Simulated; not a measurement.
# Charge state −1 of V_N-V_Be in Be3N2 (P6_3/mmc)

Aim: the structure, spin and electronic states of V_N-V_Be in Be3N2 (P6_3/mmc) with charge −1. The model is a cell of 120 host atoms with 1 N and 1 Be taken out.

Calculated with an electronic-structure code; plane-wave PAW DFT, PBEsol and r2SCAN; relaxation and single points of a defect supercell at fixed charge in a uniform background.

### 1. Set-up

The cell holds 118 atoms: 71 Be and 47 N. Its edges and angles: a = 9.829 Å, b = 9.829 Å, c = 9.710 Å, α = 90.0°, β = 90.0°, γ = 120.0°. It derives from Be3N2 (space group P6_3/mmc). Nearest the centre at fractional (0.500, 0.583, 0.539): Be100 at 1.82 Å, Be42 at 1.82 Å, Be94 at 2.20 Å, N54 at 2.20 Å, N111 at 2.20 Å, Be6 at 2.20 Å, Be105 at 2.21 Å, N116 at 2.21 Å. The cell carries charge −1.

Screening for the image-charge correction: ε∞ = (4.54, 4.54, 5.47), ε0 = (11.71, 11.71, 32.82), from a response run on this crystal (DFPT, PBEsol) at that run's own cell.

The cell's shortest repeat is 9.7 Å.

Spin is on, and the cell's moment is fixed at 2 μB.

### 2. Geometry, PBEsol

Random displacements of about 0.05 Å break the site symmetry at the start, so that the relaxation can reach a distorted minimum if there is one. Forces are taken at one point at (¼, ¼, ¼). The cell holds 1 electron more than the neutral one, with a uniform background that keeps it neutral on the whole. The moment is locked at 2 μB to get this spin state; other moments, where tried, are runs of their own.

Input file qm1_M2.relax/input.yaml:

```yaml
crystal:
  lattice:
    - [8.51188336, 4.91433815, 0.0]
    - [-8.51188336, 4.91433815, 0.0]
    - [0.0, 0.0, 9.71005664]
  atoms:
    - { symbol: Be, position: [0.0, 0.33333333, 0.07824696] }
    - { symbol: Be, position: [0.16666667, 0.16666667, 0.07824696] }
    - { symbol: Be, position: [0.33333333, 0.0, 0.07824696] }
    - { symbol: Be, position: [0.0, 0.16666667, 0.57824696] }
    - { symbol: Be, position: [0.16666667, 0.0, 0.57824696] }
    - { symbol: Be, position: [0.33333333, 0.33333333, 0.57824696] }
    - { symbol: Be, position: [0.0, 0.16666667, 0.92175304] }
    - { symbol: Be, position: [0.16666667, 0.0, 0.92175304] }
    - { symbol: Be, position: [0.33333333, 0.33333333, 0.92175304] }
    - { symbol: Be, position: [0.0, 0.33333333, 0.42175304] }
    - { symbol: Be, position: [0.16666667, 0.16666667, 0.42175304] }
    - { symbol: Be, position: [0.33333333, 0.0, 0.42175304] }
    - { symbol: Be, position: [0.0, 0.0, 0.25] }
    - { symbol: Be, position: [0.16666667, 0.33333333, 0.25] }
    - { symbol: Be, position: [0.33333333, 0.16666667, 0.25] }
    - { symbol: Be, position: [0.0, 0.0, 0.75] }
    - { symbol: Be, position: [0.16666667, 0.33333333, 0.75] }
    - { symbol: Be, position: [0.33333333, 0.16666667, 0.75] }
    - { symbol: "N", position: [0.0, 0.0, 0.0] }
    - { symbol: "N", position: [0.16666667, 0.33333333, 0.0] }
    - { symbol: "N", position: [0.33333333, 0.16666667, 0.0] }
    - { symbol: "N", position: [0.0, 0.0, 0.5] }
    - { symbol: "N", position: [0.16666667, 0.33333333, 0.5] }
    - { symbol: "N", position: [0.33333333, 0.16666667, 0.5] }
    - { symbol: "N", position: [0.0, 0.33333333, 0.25] }
    - { symbol: "N", position: [0.16666667, 0.16666667, 0.25] }
    - { symbol: "N", position: [0.33333333, 0.0, 0.25] }
    - { symbol: "N", position: [0.0, 0.16666667, 0.75] }
    - { symbol: "N", position: [0.16666667, 0.0, 0.75] }
    - { symbol: "N", position: [0.33333333, 0.33333333, 0.75] }
    - { symbol: Be, position: [0.0, 0.83333333, 0.07824696] }
    - { symbol: Be, position: [0.16666667, 0.66666667, 0.07824696] }
    - { symbol: Be, position: [0.33333333, 0.5, 0.07824696] }
    - { symbol: Be, position: [0.0, 0.66666667, 0.57824696] }
    - { symbol: Be, position: [0.16666667, 0.5, 0.57824696] }
    - { symbol: Be, position: [0.33333333, 0.83333333, 0.57824696] }
    - { symbol: Be, position: [0.0, 0.66666667, 0.92175304] }
    - { symbol: Be, position: [0.16666667, 0.5, 0.92175304] }
    - { symbol: Be, position: [0.33333333, 0.83333333, 0.92175304] }
    - { symbol: Be, position: [0.0, 0.83333333, 0.42175304] }
    - { symbol: Be, position: [0.16666667, 0.66666667, 0.42175304] }
    - { symbol: Be, position: [0.33333333, 0.5, 0.42175304] }
    - { symbol: Be, position: [0.0, 0.5, 0.25] }
    - { symbol: Be, position: [0.16666667, 0.83333333, 0.25] }
    - { symbol: Be, position: [0.33333333, 0.66666667, 0.25] }
    - { symbol: Be, position: [0.0, 0.5, 0.75] }
    - { symbol: Be, position: [0.16666667, 0.83333333, 0.75] }
    - { symbol: Be, position: [0.33333333, 0.66666667, 0.75] }
    - { symbol: "N", position: [0.0, 0.5, 0.0] }
    - { symbol: "N", position: [0.16666667, 0.83333333, 0.0] }
    - { symbol: "N", position: [0.33333333, 0.66666667, 0.0] }
    - { symbol: "N", position: [0.0, 0.5, 0.5] }
    - { symbol: "N", position: [0.16666667, 0.83333333, 0.5] }
    - { symbol: "N", position: [0.33333333, 0.66666667, 0.5] }
    - { symbol: "N", position: [0.0, 0.83333333, 0.25] }
    - { symbol: "N", position: [0.16666667, 0.66666667, 0.25] }
    - { symbol: "N", position: [0.33333333, 0.5, 0.25] }
    - { symbol: "N", position: [0.0, 0.66666667, 0.75] }
    - { symbol: "N", position: [0.16666667, 0.5, 0.75] }
    - { symbol: "N", position: [0.33333333, 0.83333333, 0.75] }
    - { symbol: Be, position: [0.5, 0.33333333, 0.07824696] }
    - { symbol: Be, position: [0.66666667, 0.16666667, 0.07824696] }
    - { symbol: Be, position: [0.83333333, 0.0, 0.07824696] }
    - { symbol: Be, position: [0.5, 0.16666667, 0.57824696] }
    - { symbol: Be, position: [0.66666667, 0.0, 0.57824696] }
    - { symbol: Be, position: [0.83333333, 0.33333333, 0.57824696] }
    - { symbol: Be, position: [0.5, 0.16666667, 0.92175304] }
    - { symbol: Be, position: [0.66666667, 0.0, 0.92175304] }
    - { symbol: Be, position: [0.83333333, 0.33333333, 0.92175304] }
    - { symbol: Be, position: [0.5, 0.33333333, 0.42175304] }
    - { symbol: Be, position: [0.66666667, 0.16666667, 0.42175304] }
    - { symbol: Be, position: [0.83333333, 0.0, 0.42175304] }
    - { symbol: Be, position: [0.5, 0.0, 0.25] }
    - { symbol: Be, position: [0.66666667, 0.33333333, 0.25] }
    - { symbol: Be, position: [0.83333333, 0.16666667, 0.25] }
    - { symbol: Be, position: [0.5, 0.0, 0.75] }
    - { symbol: Be, position: [0.66666667, 0.33333333, 0.75] }
    - { symbol: Be, position: [0.83333333, 0.16666667, 0.75] }
    - { symbol: "N", position: [0.5, 0.0, 0.0] }
    - { symbol: "N", position: [0.66666667, 0.33333333, 0.0] }
    - { symbol: "N", position: [0.83333333, 0.16666667, 0.0] }
    - { symbol: "N", position: [0.5, 0.0, 0.5] }
    - { symbol: "N", position: [0.66666667, 0.33333333, 0.5] }
    - { symbol: "N", position: [0.83333333, 0.16666667, 0.5] }
    - { symbol: "N", position: [0.5, 0.33333333, 0.25] }
    - { symbol: "N", position: [0.66666667, 0.16666667, 0.25] }
    - { symbol: "N", position: [0.83333333, 0.0, 0.25] }
    - { symbol: "N", position: [0.5, 0.16666667, 0.75] }
    - { symbol: "N", position: [0.66666667, 0.0, 0.75] }
    - { symbol: "N", position: [0.83333333, 0.33333333, 0.75] }
    - { symbol: Be, position: [0.5, 0.83333333, 0.07824696] }
    - { symbol: Be, position: [0.66666667, 0.66666667, 0.07824696] }
    - { symbol: Be, position: [0.83333333, 0.5, 0.07824696] }
    - { symbol: Be, position: [0.66666667, 0.5, 0.57824696] }
    - { symbol: Be, position: [0.83333333, 0.83333333, 0.57824696] }
    - { symbol: Be, position: [0.5, 0.66666667, 0.92175304] }
    - { symbol: Be, position: [0.66666667, 0.5, 0.92175304] }
    - { symbol: Be, position: [0.83333333, 0.83333333, 0.92175304] }
    - { symbol: Be, position: [0.5, 0.83333333, 0.42175304] }
    - { symbol: Be, position: [0.66666667, 0.66666667, 0.42175304] }
    - { symbol: Be, position: [0.83333333, 0.5, 0.42175304] }
    - { symbol: Be, position: [0.5, 0.5, 0.25] }
    - { symbol: Be, position: [0.66666667, 0.83333333, 0.25] }
    - { symbol: Be, position: [0.83333333, 0.66666667, 0.25] }
    - { symbol: Be, position: [0.5, 0.5, 0.75] }
    - { symbol: Be, position: [0.66666667, 0.83333333, 0.75] }
    - { symbol: Be, position: [0.83333333, 0.66666667, 0.75] }
    - { symbol: "N", position: [0.5, 0.5, 0.0] }
    - { symbol: "N", position: [0.66666667, 0.83333333, 0.0] }
    - { symbol: "N", position: [0.83333333, 0.66666667, 0.0] }
    - { symbol: "N", position: [0.66666667, 0.83333333, 0.5] }
    - { symbol: "N", position: [0.83333333, 0.66666667, 0.5] }
    - { symbol: "N", position: [0.5, 0.83333333, 0.25] }
    - { symbol: "N", position: [0.66666667, 0.66666667, 0.25] }
    - { symbol: "N", position: [0.83333333, 0.5, 0.25] }
    - { symbol: "N", position: [0.5, 0.66666667, 0.75] }
    - { symbol: "N", position: [0.66666667, 0.5, 0.75] }
    - { symbol: "N", position: [0.83333333, 0.83333333, 0.75] }
  host:
    repeats: [2, 2, 1]
    atoms:
      - { symbol: Be, position: [0.0, 0.66666667, 0.07824696] }
      - { symbol: Be, position: [0.33333333, 0.33333333, 0.07824696] }
      # ... 28 more atoms of the perfect host
total_charge: -1
basis:
  ecutwfc: 420
  xc_grid: 2
hamiltonian:
  xc: pbesol
kpoints:
  mp_grid: { grid: [1, 1, 1], shift: [0.25, 0.25, 0.25] }
magnetization:
  spin_polarized: true
  initial_magnetization: 2
  spin_locking: { lock_magnetization: hard }
scf:
  occupations: { method: fixed }
  max_iter: 80
output:
  forces: true
  charged_corrections:
    epsilon: [4.54, 4.54, 5.47]
    static_epsilon: [11.71, 11.71, 32.82]
    defect_position: [0.5, 0.583333, 0.539123]
relax:
  f_tol: 0.02
  max_steps: 80
  random_displacement: { amplitude: 0.05, seed: 5616 }
checkpoint:
  write: "../qm1_M2.relax.run"
  compress: false
  write_wavefunctions: true
  write_every: 100000
```

On the command line:

```console
$ dft run input.yaml --threads 4 --pin off --max-ram 7536MiB --backend cpu --events-out ev --progress --plain --runs-dir out
```

Numbers of over 12 decimals in the logs are rounded to 6 here.

What it wrote:

```text
[... repeated set-up lines and file paths are left out, and long positions are rounded to six places ...]
Engine: dft, aarch64-unknown-linux-gnu
Pseudopotentials: kind: paw
Pseudopotential: Be, paw, valence charge 2, recommended cutoff 420 eV (normal), Be.paw
Pseudopotential: N, paw, valence charge 5, recommended cutoff 420 eV (normal), N.paw
Functional definition: PBEsol
  exchange = pbesol_x
  correlation = pbesol_c
Crystal: 118 atoms, lattice volume = 812.349 Å³
Basis set: ecut = 420 eV, 15933 PW (Γ), exchange–correlation on 144×144×144 points (8 copies of the dense FFT grid, shifted against one another)
Bands: 308, of which v1, the nominal top of the filled ones, is band 189 counted from 1 (188 counted from 0)
Symmetry: 1 space group operations
k-points: 1
Non-local potential: Be, projectors of the file, l = 0: 2, l = 1: 2, l = 2: 1
Non-local potential: N, projectors of the file, l = 0: 2, l = 1: 2, l = 2: 1
PAW form: soft (Blöchl's): semilocal exchange-correlation on the pseudo side does not see the compensation charge
PAW frozen core: Be, regenerated for the run's functional, and the local potential with it (the file was generated under x = pbe(κ = 0.804, μ = 0.219515), c = pbe(β = 0.066725))
PAW frozen core: N, regenerated for the run's functional, and the local potential with it (the file was generated under x = pbe(κ = 0.804, μ = 0.219515), c = pbe(β = 0.066725))
PAW one-centre angular grid: Be, 110 points (default); XC on 64 Gauss nodes
PAW one-centre angular grid: N, 110 points (default); XC on 64 Gauss nodes
Initial density: superposition of atomic densities (chi_scale 0.1, normalization cell, long waves kept (reshape's long-wave potential 0.15 eV rms))
Starting moments: Σ|m| = 2 μB on 118 of 118 sites
Initial wavefunctions: pseudopotential atomic-orbital guess
Functional: x = pbesol(κ = 0.804, μ = 0.123457), c = pbesol(β = 0.046)
SCF iter   1: F=—  HF=-24354.706608 eV  |F-HF|=—  |Δ(HF+E_count)|=         —  Δρ=5.82e-2 (↑5.72e-2 ↓5.82e-2)  dr2=1.27e2  dr2_m=1.50e-1  M=2.000 μB ∫|m|=2.001 μB  β_m=0.30  ethr=3.10e-3  ⟨swp⟩=6.0  Hψ=2266  notcnv=0  defer=228
preconditioner: auto → Resta (q_TF=auto, 2.402 Å⁻¹)  ε∞=3.4  [insulator: Δε(μ)=0.286 eV  Ē_g=16.258 eV  n_scr=198 (ndim 8)  ℏωp=25.3 eV  f_vac=0.000  ε∞_Penn≈3.4]
spin=Collinear: Resta preconditioning applied to the charge; magnetization (m = ρ↑ − ρ↓) channel mixes plain (no charge-response kernel on spin).
SCF iter   2: F=—  HF=-24325.547639 eV  |F-HF|=—  |Δ(HF+E_count)|=    2.92e1  Δρ=3.04e-2 (↑2.98e-2 ↓3.04e-2)  dr2=3.45e1  dr2_m=7.37e-2  M=2.000 μB ∫|m|=2.001 μB  β_m=0.45  ethr=3.10e-3  ⟨swp⟩=2.0  Hψ=1012  notcnv=0  defer=228
SCF iter   3: F=—  HF=-24316.674189 eV  |F-HF|=—  |Δ(HF+E_count)|=    8.87e0  Δρ=1.25e-2 (↑1.23e-2 ↓1.25e-2)  dr2=3.26e0  dr2_m=2.71e-2  M=2.000 μB ∫|m|=2.014 μB  β_m=0.71  ethr=3.10e-3  ⟨swp⟩=2.0  Hψ=874  notcnv=0  defer=232
SCF iter   4: F=—  HF=-24316.513364 eV  |F-HF|=—  |Δ(HF+E_count)|=   1.61e-1  Δρ=6.67e-3 (↑3.49e-3 ↓6.67e-3)  dr2=1.59e0  dr2_m=3.68e-2  M=2.000 μB ∫|m|=2.040 μB  β_m=0.57  ethr=8.61e-4  ⟨swp⟩=3.0  Hψ=930  notcnv=0  defer=233
SCF iter   5: F=—  HF=-24316.239890 eV  |F-HF|=—  |Δ(HF+E_count)|=   2.73e-1  Δρ=3.14e-3 (↑9.88e-4 ↓3.14e-3)  dr2=2.56e-1  dr2_m=1.52e-2  M=2.000 μB ∫|m|=2.037 μB  β_m=0.74  ethr=4.21e-4  ⟨swp⟩=3.0  Hψ=684  notcnv=0  defer=233
SCF iter   6: F=—  HF=-24316.215449 eV  |F-HF|=—  |Δ(HF+E_count)|=   2.44e-2  Δρ=1.23e-3 (↑5.11e-4 ↓1.23e-3)  dr2=2.69e-2  dr2_m=2.58e-3  M=2.000 μB ∫|m|=2.034 μB  β_m=0.86  ethr=6.77e-5  ⟨swp⟩=3.5  Hψ=792  notcnv=0  defer=234
SCF iter   7: F=—  HF=-24316.216480 eV  |F-HF|=—  |Δ(HF+E_count)|=   1.03e-3  Δρ=3.23e-4 (↑3.11e-4 ↓3.23e-4)  dr2=3.79e-3  dr2_m=8.96e-5  M=2.000 μB ∫|m|=2.032 μB  β_m=0.78  ethr=7.12e-6  ⟨swp⟩=3.0  Hψ=688  notcnv=0  defer=234
SCF iter   8: F=—  HF=-24316.215935 eV  |F-HF|=—  |Δ(HF+E_count)|=   5.45e-4  Δρ=1.19e-4 (↑1.05e-4 ↓1.19e-4)  dr2=4.61e-4  dr2_m=8.87e-6  M=2.000 μB ∫|m|=2.031 μB  β_m=0.74  ethr=1.00e-6  ⟨swp⟩=2.5  Hψ=910  notcnv=0  defer=234
SCF iter   9: F=—  HF=-24316.215868 eV  |F-HF|=—  |Δ(HF+E_count)|=   6.70e-5  Δρ=4.81e-5 (↑3.51e-5 ↓4.81e-5)  dr2=5.16e-5  dr2_m=2.77e-6  M=2.000 μB ∫|m|=2.031 μB  β_m=0.71  ethr=1.22e-7  ⟨swp⟩=2.0  Hψ=690  notcnv=0  defer=234
SCF iter  10: F=—  HF=-24316.215866 eV  |F-HF|=—  |Δ(HF+E_count)|=   1.80e-6  Δρ=1.71e-5 (↑9.05e-6 ↓1.71e-5)  dr2=4.63e-6  dr2_m=4.91e-7  M=2.000 μB ∫|m|=2.031 μB  β_m=0.72  ethr=2.65e-9  ⟨swp⟩=4.5  Hψ=1395  notcnv=0
SCF iter  11: F=—  HF=-24316.215867 eV  |F-HF|=—  |Δ(HF+E_count)|=   5.93e-7  Δρ=6.43e-6 (↑6.43e-6 ↓5.72e-6)  dr2=1.00e-6  dr2_m=6.70e-8  M=2.000 μB ∫|m|=2.031 μB  β_m=0.68  ethr=1.22e-9  ⟨swp⟩=3.5  Hψ=1292  notcnv=0
SCF iter  12: F=-24316.215867 eV  HF=-24316.215867 eV  |F-HF|=1.55e-8  |Δ(HF+E_count)|=   9.01e-9  Δρ=2.13e-6 (↑1.83e-6 ↓2.13e-6)  dr2=8.69e-8  dr2_m=1.41e-8  M=2.000 μB ∫|m|=2.031 μB  ethr=2.65e-10  ⟨swp⟩=3.0  Hψ=997  notcnv=0
SCF 1 converged in 12 iterations: F = -24316.215867 eV  dr2 = 8.69e-8
  greatest PAW one-centre occupation: 0.791 electrons in one spin orbital (limit 2), on the N atom at site 56 (counted from 0), in its partial waves of l = 0
[...]
relax step   5: F+E_penalty+E_count = -24320.33137248 eV  Δ(F+E_penalty+E_count) = +8.112e-3 eV  max|allowed force component| = 3.434e-1 eV/Å  Δτ_max = 0.1789 Å  (7 SCF iters, dr2 threshold 7.30e-6 eV, rejected (line search))
relax step   6: F+E_penalty+E_count = -24320.40516231 eV  Δ(F+E_penalty+E_count) = -6.568e-2 eV  max|allowed force component| = 1.223e-1 eV/Å  Δτ_max = 0.0895 Å  (8 SCF iters, accepted)
relax step   7: F+E_penalty+E_count = -24320.40683663 eV  Δ(F+E_penalty+E_count) = -1.674e-3 eV  max|allowed force component| = 9.586e-2 eV/Å  Δτ_max = 0.0292 Å  (7 SCF iters, dr2 threshold 1.92e-6 eV, accepted)
relax step   8: F+E_penalty+E_count = -24320.41210624 eV  Δ(F+E_penalty+E_count) = -5.270e-3 eV  max|allowed force component| = 4.086e-2 eV/Å  Δτ_max = 0.0113 Å  (6 SCF iters, dr2 threshold 1.18e-6 eV, accepted)
[...]
relax step   9: F+E_penalty+E_count = -24320.41277731 eV  Δ(F+E_penalty+E_count) = -6.711e-4 eV  max|allowed force component| = 1.932e-2 eV/Å  Δτ_max = 0.0146 Å  (6 SCF iters, accepted)
NSCF: frozen V_eff on 1 k-points
the band table was solved once a step of the walk had ended and its energy, with any forces and stress, was formed, with the checks that follow a solve (3270 applications of the Hamiltonian). They found nothing against the state; [...]
SCF converged after 6 iterations
Stability checked in part: among states of this total moment the steps that led to this state did not find it unstable. No probe was made; neither looks for a lower state of another moment (fixed_total_moment; see scf.lower_state_search)
Magnetization: 2.0000 μB (190.0000 up, 188.0000 down)
Absolute magnetization: 2.0467 μB (∫|ρ↑−ρ↓|, with the PAW one-centre terms)
Spin contamination: 0.0046 ħ² per cell (⟨S²⟩ above its minimum at these occupations)
Per-site moments (μB) at R_I (Å): [(0.000249187, 0.689174), (7.72679200039155e-5, 0.688954), (0.000170135, 0.689403), [... 115 left out ...]
Free energy (F): -24320.412777 eV
Harris-Foulkes:  -24320.412777 eV  (|F-HF|=7.02e-9)
Internal energy: -24320.412777 eV  (E = F + TS)
E sigma→0 (E₀):  -24320.412777 eV
Fermi energy:    10.192242 (↑ 11.109419, ↓ 7.551815) eV
--- Per-component energies (eV) ---
  E_band       = 600.867774
  E_kinetic    = 7831.294739
  E_local      = -10001.249779  (includes V_loc(G=0)·N_el)
  E_nonlocal   = 2474.267096
  E_hartree    = 3232.421307
  E_xc         = -4263.674595
  E_vxc        = -5146.042385  (∫ρ·V_xc dr)
  E_paw        = -9842.238363  (= ΣΔE_a)
  E_vpaw       = -1022.250833  (= ΣTr[D̂ρ^β])
  E_aug_tail   = 0.004551  (compensation charges beyond the density's cutoff)
  E_ewald      = -13753.235101
  E_core_change = 1.997369  (= ΣΔE_core)
  E_smearing   = -0.000000  (= −TS)
  E_closure    = -0.000000  (closes the sum)
  E_deformation_potential = -18.381777  (in the stress; not in F)
  Σ components = -24320.412777   (vs F -24320.412777, Δ=0.00e0)
--- Forces (eV/Å), atoms counted from 1 ---
  atom   1  Be    -0.00335516    -0.00145938    -0.00377479
  atom   2  Be     0.00241051    -0.00564197    -0.00318263
  [... 3 atoms left out ...]
  atom   6  Be     0.01932339    -0.00797900    -0.00040410
  [... 35 atoms left out ...]
  atom  42  Be    -0.00084138     0.00369166    -0.00436204
  [... 11 atoms left out ...]
  atom  54  N      0.01180294    -0.00828318     0.00423786
  [... 15 atoms left out ...]
  atom  70  Be     0.00926601     0.00286901     0.01403694
  [... 23 atoms left out ...]
  atom  94  Be     0.00915985    -0.01729527    -0.00583653
  [... 4 atoms left out ...]
  atom  99  Be     0.00599683    -0.00235770     0.00873665
  atom 100  Be     0.00184419     0.00158668     0.00867399
  [... 4 atoms left out ...]
  atom 105  Be     0.00143878     0.00446139     0.00177764
  [... 5 atoms left out ...]
  atom 111  N      0.00546494     0.00431520     0.00093737
  [... 4 atoms left out ...]
  atom 116  N      0.00244562    -0.00362252    -0.01543988
  [... 2 atoms left out ...]
  max |Σ_I F_I| component: 5.87e-5 eV/Å
--- Charged-cell corrections in eV (Makov–Payne, q = -1.000 e, ε = [11.710, 11.710, 32.820]) ---
  F (periodic)     = -24320.412777  (uncorrected; the corrections below are reported, never added to it)
  E_corr1          = +0.124288  (monopole, q²α_M/2ε̄L, of the cell on which ε is isotropic)
  F Makov-Payne    = -24320.288489  (F + E_corr1; no measured alignment; for a localised charge, not one spread in a band: unchecked)
  no potential alignment in this run, which stands beside a crystal: run the host's input off dft write-host-input, and read the two finished runs by dft place-levels (neither reads a slab, a wire or a sheet, whose cell leaves a vacuum)
--- Band table (eV) ---
  k-point 0 ↑: bands = ["-8.4438", "-8.1945", "-8.1423", "-8.0335", [... 300 left out ...] "19.2361", "19.2641", "19.3026", "19.3492"]
  k-point 0 ↓: bands = ["-8.4247", "-8.1739", "-8.1250", "-8.0186", [... 300 left out ...] "19.2695", "19.3125", "19.3367", "19.3868"]
--- Relaxed structure (9 steps of the walk, 8 accepted, 0 SCFs on fresh bases) ---
  F+E_penalty+E_count = -24320.41277731 eV   max|allowed force component| = 1.932e-2 eV/Å
  atoms:
    - { symbol: Be, position: [0.002098, 0.335331, 0.075900] }
    - { symbol: Be, position: [0.167246, 0.168008, 0.075620] }
    [... 3 atoms left out ...]
    - { symbol: Be, position: [0.310133, 0.318178, 0.577681] }
    [... 35 atoms left out ...]
    - { symbol: Be, position: [0.314264, 0.499128, 0.426046] }
    [... 11 atoms left out ...]
    - { symbol: N, position: [0.320464, 0.662598, 0.499716] }
    [... 15 atoms left out ...]
    - { symbol: Be, position: [0.497753, 0.319783, 0.421794] }
    [... 23 atoms left out ...]
    - { symbol: Be, position: [0.690035, 0.511582, 0.578461] }
    [... 4 atoms left out ...]
    - { symbol: Be, position: [0.500181, 0.807926, 0.432683] }
    - { symbol: Be, position: [0.685096, 0.686183, 0.427715] }
    [... 4 atoms left out ...]
    - { symbol: Be, position: [0.500862, 0.507371, 0.739175] }
    [... 5 atoms left out ...]
    - { symbol: N, position: [0.679581, 0.843134, 0.500932] }
    [... 4 atoms left out ...]
    - { symbol: N, position: [0.500345, 0.665615, 0.759465] }
    [... 2 atoms left out ...]
```

Elapsed: 4.1 min, on 4 threads of Arm Neoverse V1, shared host; peak memory 2.9 GiB.

(Part 1 of 3 ends here.)

[Logs are printed without paths, hosts, clocks, repeated set-up lines and the standing remarks that a program may print on its own settings, such as how far it seeks lower states.]

[Hosts, paths, dates, database ids (printed as entryN), source tags and the programs' standing remarks are cut or masked in the printed files.]

[A defect's name tells the site on which it was built; relaxed atoms can leave that site.]

[For some hosts the program warned that the k-mesh of the response run may be too coarse for force constants and the static dielectric constant; such warnings are not shown here.]
